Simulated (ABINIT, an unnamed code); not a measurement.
ScHO2 (R-3m), treated twice.

```xyz
4
Lattice="1.6166 0.9333 4.5309 -1.6166 0.9333 4.5309 0.0000 -1.8667 4.5309" Properties=species:S:1:pos:R:3 pbc="T T T"
Sc    0.0000    0.0000    0.0000
H     0.0000    0.0000    6.7964
O     0.0000    0.0000    8.0157
O     0.0000    0.0000    5.5771
```

The cell and positions are those that the Materials Project relaxed with its own functionals (PBE, PBE+U or r2SCAN), kept fixed.

The first (ABINIT, G0W0 on PBEsol, norm-conserving files, 4×4×4 mesh, 61 bands, screening to 141.5 eV, Godby-Needs plasmon pole) moved the gap on the mesh from 4.08 eV to 6.63 eV.

Question: What gap does the second give (ABINIT, one-shot Hartree-Fock on PBEsol, norm-conserving files, 4×4×4 mesh, 16 bands, static)?

16.08 eV, that is +9.45 eV from the first. Without screening, exchange opens the gap far too much.

A denser mesh or path gives a starting gap of 3.96 eV: the GW mesh misses a band edge, so its gaps are not the fundamental one.

Wall times in the study that this comes from, which may hold more runs than are used here (ABINIT, ScHO2, 4 atoms, cutoff 36 Ha), all on 4 MPI ranks of Arm Neoverse N1, shared host:

| run | level | k-mesh | bands | screening cutoff | frequencies | wall time |
| --- | --- | --- | --- | --- | --- | --- |
| SCF | PBEsol | 8×8×8 | – | – | – | 97 s |
| states at fixed density | PBEsol | 4×4×4 | 142 | – | – | 2.2 min |
| screening | PBEsol | 4×4×4 | 61 | 5.2 Ha | plasmon pole | 1.7 min |
| G0W0 self-energy | PBEsol | 4×4×4 | 61 | 5.2 Ha | plasmon pole | 27 s |
| one-shot Hartree-Fock self-energy | Hartree-Fock on PBEsol | 4×4×4 | 16 | – | – | 8.5 s |

Each time is that of one step. Some steps read the files of earlier runs, which need not all be listed here.

[Paths, hosts, dates, memory and timing lines, banners, echoed tables and standing remarks are left out of the program output.]

[Logs are printed without paths, hosts, clocks, repeated set-up lines and the standing remarks that a program may print on its own settings, such as how far it seeks lower states.]

[Runs of the session that timed out or met a known fault of the program may be left out.]

[Hosts, paths, dates, database ids (printed as entryN), source tags and the programs' standing remarks are cut or masked in the printed files.]

[G0W0 gaps are taken among the corrected bands and points alone; a level outside them can change the order at an edge.]

[Where the unnamed code stands beside ABINIT at settings called matched, ABINIT's density can come from a denser mesh and the files from another edition; pairs whose starting gaps differed by over 0.03 eV were left out, so agreement reads better than it is.]
